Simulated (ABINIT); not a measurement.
Tellurium (P3_121, 3 atoms a cell), treated twice.

The database entry behind the starting cell differs from later determinations by our own check (inner coordinate of an old entry), so it need not match the best structure at ambient conditions.

The structure is trigonal, space group P3_121 (No. 152). Conventional cell: a = 4.454 Å, b = 4.454 Å, c = 5.924 Å, α = 90.00°, β = 90.00°, γ = 120.00°. Te has 2 Te at 2.86 Å nearest.

```
Te
1.0
     4.45400    0.00000    0.00000
    -2.22700    3.85728    0.00000
     0.00000    0.00000    5.92400
Te
3
Cartesian
  1.1981 0.0000 1.9747
  -0.5991 1.0376 3.9493
  1.6279 2.8197 0.0000
```

The cell and positions come from the Crystallography Open Database and are kept as given unless a step says otherwise. Spin-orbit coupling is left out unless a run names it.

The first (ABINIT, G0W0 on PBE, norm-conserving files, 3×3×2 mesh, 226 bands, screening to 130.6 eV, Godby-Needs plasmon pole) moved the gap on the mesh from 0.19 eV to 0.44 eV.

Question: What gap does the second give (ABINIT, evGW on PBE, norm-conserving files, 3×3×2 mesh, 226 bands, screening to 130.6 eV, Godby-Needs plasmon pole, carried to self-consistency)?

0.48 eV, that is +0.04 eV from the first. Updating W too weakens the screening and widens the gap further.

The 3×3×2 mesh is coarse for this cell, which bears on the long-range parts of exchange and screening.

With atoms this heavy and so narrow a gap, spin-orbit coupling can invert the bands. These scalar-relativistic gaps are then model values, not to be set against experiment, and a spin-orbit change taken from DFT can't simply be added.

Measured cost of this study's runs, whether or not they are used above (ABINIT, PBE, Te, 3 atoms, cutoff 39 Ha), all on 4 MPI ranks of Arm Neoverse V2, shared host:

| run | k-mesh | bands | screening cutoff | frequencies | runs | wall time |
| --- | --- | --- | --- | --- | --- | --- |
| SCF | 3×3×4 | – | – | – | 1 | 34 s |
| states at fixed density | 3×3×2 | 248 | – | – | 1 | 2.3 min |
| screening | 3×3×2 | 226 | 4.8 Ha | plasmon pole | 1 | 1.9 min |
| G0W0 self-energy | 3×3×2 | 226 | 4.8 Ha | plasmon pole | 1 | 20 s |
| screening, one cycle | 3×3×2 | 226 | 4.8 Ha | plasmon pole | 4 | 58 to 68 s each |
| evGW self-energy, one cycle | 3×3×2 | 226 | 4.8 Ha | plasmon pole | 2 | 3.4 min each |

Each time is that of one step. Some steps read the files of earlier runs, which need not all be listed here.

[Paths, hosts, dates, memory and timing lines, banners, echoed tables and standing remarks are left out of the program output.]

[Logs are printed without paths, hosts, clocks, repeated set-up lines and the standing remarks that a program may print on its own settings, such as how far it seeks lower states.]

[Runs of the session that timed out or met a known fault of the program may be left out.]

[Hosts, paths, dates, database ids (printed as entryN), source tags and the programs' standing remarks are cut or masked in the printed files.]

[G0W0 gaps are taken among the corrected bands and points alone; a level outside them can change the order at an edge.]

[Where the unnamed code stands beside ABINIT at settings called matched, ABINIT's density can come from a denser mesh and the files from another edition; pairs whose starting gaps differed by over 0.03 eV were left out, so agreement reads better than it is.]
